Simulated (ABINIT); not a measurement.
LiBH4 (F-43m), treated twice.

```
Li B H
1.0
     0.00000    2.85532    2.85532
     2.85532    0.00000    2.85532
     2.85532    2.85532    0.00000
Li B H
1 1 4
Cartesian
  0.0000 0.0000 0.0000
  2.8553 2.8553 2.8553
  2.1517 2.1517 2.1517
  2.1517 3.5589 3.5589
  3.5589 3.5589 2.1517
  3.5589 2.1517 3.5589
```

The cell and positions are those that the Materials Project relaxed with its own functionals (PBE, PBE+U or r2SCAN), kept fixed.

The first (ABINIT, G0W0 on PBEsol, norm-conserving files, 4×4×4 mesh, 40 bands, screening to 108.8 eV, Godby-Needs plasmon pole) moved the gap on the mesh from 5.99 eV to 8.39 eV.

**Question.** What gap does the second give (ABINIT, QSGW on PBEsol, norm-conserving files, 4×4×4 mesh, 40 bands, screening to 108.8 eV, Godby-Needs plasmon pole, carried to self-consistency)?

9.51 eV, that is +1.13 eV from the first. Updating levels and orbitals weakens the screening, and without vertex terms the gap overshoots.

The 4×4×4 mesh is coarse for this cell, which bears on the long-range parts of exchange and screening.

In the updated screening the q = 0 part is built from Kohn-Sham bands under a rigid shift, the other q from the quasiparticle levels.

Measured cost of this study's runs, whether or not they are used above (ABINIT, PBEsol, LiBH4, 6 atoms, cutoff 34 Ha), all on 4 MPI ranks of Arm Neoverse V2, shared host:

| run | k-mesh | bands | screening cutoff | frequencies | runs | wall time |
| --- | --- | --- | --- | --- | --- | --- |
| SCF | 6×6×6 | – | – | – | 1 | 7.1 s |
| states at fixed density | 4×4×4 | 44 | – | – | 1 | 6.5 s |
| screening | 4×4×4 | 40 | 4 Ha | plasmon pole | 1 | 4.4 s |
| G0W0 self-energy | 4×4×4 | 40 | 4 Ha | plasmon pole | 1 | 3.1 s |
| QSGW self-energy, one cycle | 4×4×4 | 40 | 4 Ha | plasmon pole | 5 | 34 to 36 s each |
| screening, one cycle | 4×4×4 | 40 | 4 Ha | plasmon pole | 8 | 2.4 to 4 s each |

Each time is that of one step. Some steps read the files of earlier runs, which need not all be listed here.

[Paths, hosts, dates, memory and timing lines, banners, echoed tables and standing remarks are left out of the program output.]

[Logs are printed without paths, hosts, clocks, repeated set-up lines and the standing remarks that a program may print on its own settings, such as how far it seeks lower states.]

[Runs of the session that timed out or met a known fault of the program may be left out.]

[Hosts, paths, dates, database ids (printed as entryN), source tags and the programs' standing remarks are cut or masked in the printed files.]

[G0W0 gaps are taken among the corrected bands and points alone; a level outside them can change the order at an edge.]

[Where the unnamed code stands beside ABINIT at settings called matched, ABINIT's density can come from a denser mesh and the files from another edition; pairs whose starting gaps differed by over 0.03 eV were left out, so agreement reads better than it is.]
